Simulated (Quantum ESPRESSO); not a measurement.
# Mn3ZnC: parallel and opposed starts, part 2 of 2

A self-consistent run ends on one state, which hangs on the start. Several orders of Mn3ZnC are started in Quantum ESPRESSO and their energies compared.

Quantum ESPRESSO 7.5; LDA; plane waves with GBRV 1.5 LDA potentials, no spin-orbit coupling.

So far: The starting structure; Start 1: ferro +++.

## 3. Run 2, typed as ferri ++−

Contents of pw.in:

```
&CONTROL
  calculation = 'scf'
  prefix = 'pwscf'
  outdir = './tmp'
  pseudo_dir = './pseudo'
  disk_io = 'nowf'
/
&SYSTEM
  ibrav = 0
  celldm(1) = 8
  nat = 5
  ntyp = 4
  ecutwfc = 40
  ecutrho = 280
  nbnd = 47
  occupations = 'smearing'
  smearing = 'fd'
  degauss = 0.00734986
  nspin = 2
  starting_magnetization(1) = 0.2333
  starting_magnetization(2) = -0.2333
  starting_magnetization(3) = 0
  starting_magnetization(4) = 0
/
&ELECTRONS
  conv_thr = 1d-08
  electron_maxstep = 150
  mixing_beta = 0.3
/
ATOMIC_SPECIES
Mn1    54.9380 mn_lda_v1.5.uspp.F.UPF
Mn2    54.9380 mn_lda_v1.5.uspp.F.UPF
Zn     65.3800 zn_lda_v1.uspp.F.UPF
C      12.0110 c_lda_v1.2.uspp.F.UPF
CELL_PARAMETERS alat
   0.9154629394817    0.0000000000000    0.0000000000000
   0.0000000000000    0.9154629394817    0.0000000000000
   0.0000000000000    0.0000000000000    0.9154629394817
ATOMIC_POSITIONS crystal
Mn1     0.0000000000    0.5000000000    0.5000000000
Mn1     0.5000000000    0.5000000000    0.0000000000
Mn2     0.5000000000    0.0000000000    0.5000000000
Zn      0.0000000000    0.0000000000    0.0000000000
C       0.5000000000    0.5000000000    0.5000000000
K_POINTS automatic
8 8 8 0 0 0
```

The run is started by

```sh
> OMP_NUM_THREADS=1 mpirun -n 4 pw.x -nk 4 -in pw.in > pw.out
```

Output:

```text
[banner, memory and clock lines left out]
Program PWSCF v.7.5 starts

     Message from routine setup:
     using ibrav=0 with symmetry is DISCOURAGED, use correct ibrav instead

     bravais-lattice index     =            0
     lattice parameter (alat)  =       8.0000  a.u.
     unit-cell volume          =     392.8188 (a.u.)^3
     number of atoms/cell      =            5
     number of atomic types    =            4
     number of electrons       =        69.00
     number of Kohn-Sham states=           47
     kinetic-energy cutoff     =      40.0000  Ry
     charge density cutoff     =     280.0000  Ry
     scf convergence threshold =      1.0E-08
     mixing beta               =       0.3000
     number of iterations used =            8  plain     mixing
     Exchange-correlation= SLA  PZ   NOGX NOGC
                           (   1   1   0   0   0   0   0)

     celldm(1)=   8.000000  celldm(2)=   0.000000  celldm(3)=   0.000000
     celldm(4)=   0.000000  celldm(5)=   0.000000  celldm(6)=   0.000000

     crystal axes: (cart. coord. in units of alat)
               a(1) = (   0.915463   0.000000   0.000000 )
               a(2) = (   0.000000   0.915463   0.000000 )
               a(3) = (   0.000000   0.000000   0.915463 )

     reciprocal axes: (cart. coord. in units 2 pi/alat)
               b(1) = (  1.092344  0.000000  0.000000 )
               b(2) = (  0.000000  1.092344  0.000000 )
               b(3) = (  0.000000  0.000000  1.092344 )

     PseudoPot. # 1 for Mn read from file:
     mn_lda_v1.5.uspp.F.UPF
     Pseudo is Ultrasoft + core correction, Zval = 15.0

     PseudoPot. # 2 for Mn read from file:
     mn_lda_v1.5.uspp.F.UPF
     Pseudo is Ultrasoft + core correction, Zval = 15.0

     PseudoPot. # 3 for Zn read from file:
     zn_lda_v1.uspp.F.UPF
     Pseudo is Ultrasoft, Zval = 20.0

     PseudoPot. # 4 for C  read from file:
     c_lda_v1.2.uspp.F.UPF
     Pseudo is Ultrasoft + core correction, Zval =  4.0

     atomic species   valence    mass     pseudopotential
     Mn1              15.00    54.93800     Mn( 1.00)
     Mn2              15.00    54.93800     Mn( 1.00)
     Zn               20.00    65.38000     Zn( 1.00)
     C                 4.00    12.01100     C ( 1.00)

     Starting magnetic structure
     atomic species   magnetization
     Mn1             0.233
     Mn2            -0.233
     Zn              0.000
     C               0.000

     16 Sym. Ops., with inversion, found

   Cartesian axes

     site n.     atom                  positions (alat units)
         1        Mn1    tau(   1) = (   0.0000000   0.4577315   0.4577315  )
         2        Mn1    tau(   2) = (   0.4577315   0.4577315   0.0000000  )
         3        Mn2    tau(   3) = (   0.4577315   0.0000000   0.4577315  )
         4        Zn     tau(   4) = (   0.0000000   0.0000000   0.0000000  )
         5        C      tau(   5) = (   0.4577315   0.4577315   0.4577315  )

     number of k points=    75  Fermi-Dirac smearing, width (Ry)=  0.0073
                       cart. coord. in units 2pi/alat
        k(    1) = (   0.0000000   0.0000000   0.0000000), wk =   0.0019531
        k(    2) = (   0.0000000   0.0000000   0.1365429), wk =   0.0078125
        k(    3) = (   0.0000000   0.0000000   0.2730859), wk =   0.0078125
        k(    4) = (   0.0000000   0.0000000   0.4096288), wk =   0.0078125
        k(    5) = (   0.0000000   0.0000000  -0.5461718), wk =   0.0039062
        [... 70 further k-points ...]

     Dense  grid:    31103 G-vectors     FFT dimensions: (  40,  40,  40)

     Smooth grid:    13397 G-vectors     FFT dimensions: (  30,  30,  30)

     Check: negative core charge=   -0.000058
     Generating pointlists ...
     new r_m :   0.1888 (alat units)  1.5105 (a.u.) for type    1
     new r_m :   0.1888 (alat units)  1.5105 (a.u.) for type    2
     new r_m :   0.2670 (alat units)  2.1362 (a.u.) for type    3
     new r_m :   0.1888 (alat units)  1.5105 (a.u.) for type    4

     Initial potential from superposition of free atoms

     starting charge      67.4997, renormalised to      69.0000
     Starting wfcs are   56 randomized atomic wfcs

     Self-consistent Calculation

     iteration #  1     ecut=    40.00 Ry     beta= 0.30
     Davidson diagonalization with overlap
     ethr =  1.00E-02,  avg # of iterations =  2.0

     total energy              =   -1097.06772858 Ry
     estimated scf accuracy    <      22.84421653 Ry

     total magnetization       =     2.39 Bohr mag/cell
     absolute magnetization    =     7.45 Bohr mag/cell

     iteration #  2     ecut=    40.00 Ry     beta= 0.30
     Davidson diagonalization with overlap
     ethr =  1.00E-02,  avg # of iterations =  2.7

     total energy              =   -1105.85627688 Ry
     estimated scf accuracy    <      11.56480326 Ry

     total magnetization       =     1.97 Bohr mag/cell
     absolute magnetization    =     6.66 Bohr mag/cell

     [... further iterations left out ...]

     iteration # 20     ecut=    40.00 Ry     beta= 0.30
     Davidson diagonalization with overlap
     ethr =  2.09E-10,  avg # of iterations =  2.0

     total energy              =   -1106.32016232 Ry
     estimated scf accuracy    <       0.00000005 Ry

     total magnetization       =     0.96 Bohr mag/cell
     absolute magnetization    =     5.57 Bohr mag/cell

     iteration # 21     ecut=    40.00 Ry     beta= 0.30
     Davidson diagonalization with overlap
     ethr =  7.52E-11,  avg # of iterations =  2.7

     Magnetic moment per site  (integrated on atomic sphere of radius R)
     atom   1 (R=0.189)  charge= 11.9627  magn=  1.3646
     atom   2 (R=0.189)  charge= 11.9627  magn=  1.3646
     atom   3 (R=0.189)  charge= 11.9614  magn= -1.8503
     atom   4 (R=0.267)  charge= 18.9189  magn= -0.0143
     atom   5 (R=0.189)  charge=  3.0534  magn= -0.0232

     End of self-consistent calculation

     Number of k-points >= 100: set verbosity='high' to print the bands.

     the Fermi energy is    15.2464 ev

!    total energy              =   -1106.32016241 Ry
     estimated scf accuracy    <          3.3E-09 Ry
     smearing contrib. (-TS)   =      -0.01423177 Ry
     internal energy E=F+TS    =   -1106.30593064 Ry

     The total energy is F=E-TS. E is the sum of the following terms:
     one-electron contribution =    -640.29648563 Ry
     hartree contribution      =     353.15379631 Ry
     xc contribution           =    -123.71185549 Ry
     ewald contribution        =    -695.45138583 Ry

     total magnetization       =     0.96 Bohr mag/cell
     absolute magnetization    =     5.57 Bohr mag/cell

     convergence has been achieved in  21 iterations
```

It took 51 s on 4 MPI ranks of Intel Xeon 6975P-C (Granite Rapids), shared host; peak memory 0.58 GiB; 3.4 min of CPU time.

Spin moment in the atom's sphere by atom:

```tsv
atom	spin moment in the atom's sphere (μB)
Mn1	1.36
Mn2	1.36
Mn3	-1.85
Zn4	-0.01
C5	-0.02
```

Numbers from this step:

```yaml
smearing_term_ts: 0.1936 eV
magnetization: 0.961 μB
absolute_magnetization: 5.571 μB
final_state: ferrimagnetic
```

## 4. Start 3: no spin polarisation

Contents of pw.in:

```
&CONTROL
  calculation = 'scf'
  prefix = 'pwscf'
  outdir = './tmp'
  pseudo_dir = './pseudo'
  disk_io = 'nowf'
/
&SYSTEM
  ibrav = 0
  celldm(1) = 8
  nat = 5
  ntyp = 3
  ecutwfc = 40
  ecutrho = 280
  nbnd = 45
  occupations = 'smearing'
  smearing = 'fd'
  degauss = 0.00734986
/
&ELECTRONS
  conv_thr = 1d-08
  electron_maxstep = 150
  mixing_beta = 0.3
/
ATOMIC_SPECIES
Mn     54.9380 mn_lda_v1.5.uspp.F.UPF
Zn     65.3800 zn_lda_v1.uspp.F.UPF
C      12.0110 c_lda_v1.2.uspp.F.UPF
CELL_PARAMETERS alat
   0.9154629394817    0.0000000000000    0.0000000000000
   0.0000000000000    0.9154629394817    0.0000000000000
   0.0000000000000    0.0000000000000    0.9154629394817
ATOMIC_POSITIONS crystal
Mn      0.0000000000    0.5000000000    0.5000000000
Mn      0.5000000000    0.5000000000    0.0000000000
Mn      0.5000000000    0.0000000000    0.5000000000
Zn      0.0000000000    0.0000000000    0.0000000000
C       0.5000000000    0.5000000000    0.5000000000
K_POINTS automatic
8 8 8 0 0 0
```

Output:

```text
     [... lines left out ...]
Program PWSCF v.7.5 starts
     [... lines left out ...]
     number of atoms/cell      =            5
     [... lines left out ...]
     number of electrons       =        69.00
     number of Kohn-Sham states=           45
     kinetic-energy cutoff     =      40.0000  Ry
     charge density cutoff     =     280.0000  Ry
     scf convergence threshold =      1.0E-08
     [... lines left out ...]
     48 Sym. Ops., with inversion, found
     [... lines left out ...]
     number of k points=    35  Fermi-Dirac smearing, width (Ry)=  0.0073
     [... lines left out ...]
     iteration # 13     ecut=    40.00 Ry     beta= 0.30
     [... lines left out ...]
     the Fermi energy is    15.0534 ev
!    total energy              =   -1106.29577171 Ry
     estimated scf accuracy    <          6.7E-09 Ry
     smearing contrib. (-TS)   =      -0.02250859 Ry
     [... lines left out ...]
     convergence has been achieved in  13 iterations
```

The job ended after 10 s (4 MPI ranks; peak memory 0.41 GiB; 39 s of CPU time).

This step gave:

* smearing term TS: 0.3062 eV
* final state: non-magnetic (no spin polarisation)

## 5. The states side by side

An order is kept where moments of 0.15 μB or more survive with the typed signs; meshes match where a doubled cell samples the same k points as the first cell.

Ferrimagnetic means that a moment over 0.15 μB on a transition or rare-earth metal, induced ones included, opposes the net moment. Orders:

```tsv
start	final state	typed order kept	energy over the lowest (meV a seeded atom)	largest site moment (μB)	net moment (μB a cell of the first run)	mesh matched	CPU time (s)
ferro +++	ferromagnetic	yes	0	1.878	6.325	yes	89.95
ferri ++-	ferrimagnetic	yes	57.48	1.85	0.9606	yes	201.9
no spin polarisation	non-magnetic	-	168.1	0	0	yes	38.75
```

## 6. Results

```yaml
lowest_state_found: ferromagnetic (from ferro +++)
largest_site_moment: 1.88 μB
next_state_with_moments: ferrimagnetic, 57.5 meV a seeded atom higher
state_without_moments: 168 meV a seeded atom higher
```

Only these 3 starts were compared; other wavevectors, canted and longer-period orders were not. Energies are free energies at an electronic temperature of 1160 K, which lowers moments and differences where the moments are itinerant.

[Logs and program files are shortened in this print: banners, set-up blocks, solver, clock and traceback lines can be left out without a mark of their own.]

[Logs are printed without paths, hosts, clocks, repeated set-up lines and the standing remarks that a program may print on its own settings, such as how far it seeks lower states.]

[Hosts, paths, dates, database ids (printed as entryN), source tags and the programs' standing remarks are cut or masked in the printed files.]

[Where a cell is said to come from a database of computed structures, the database is the Materials Project.]
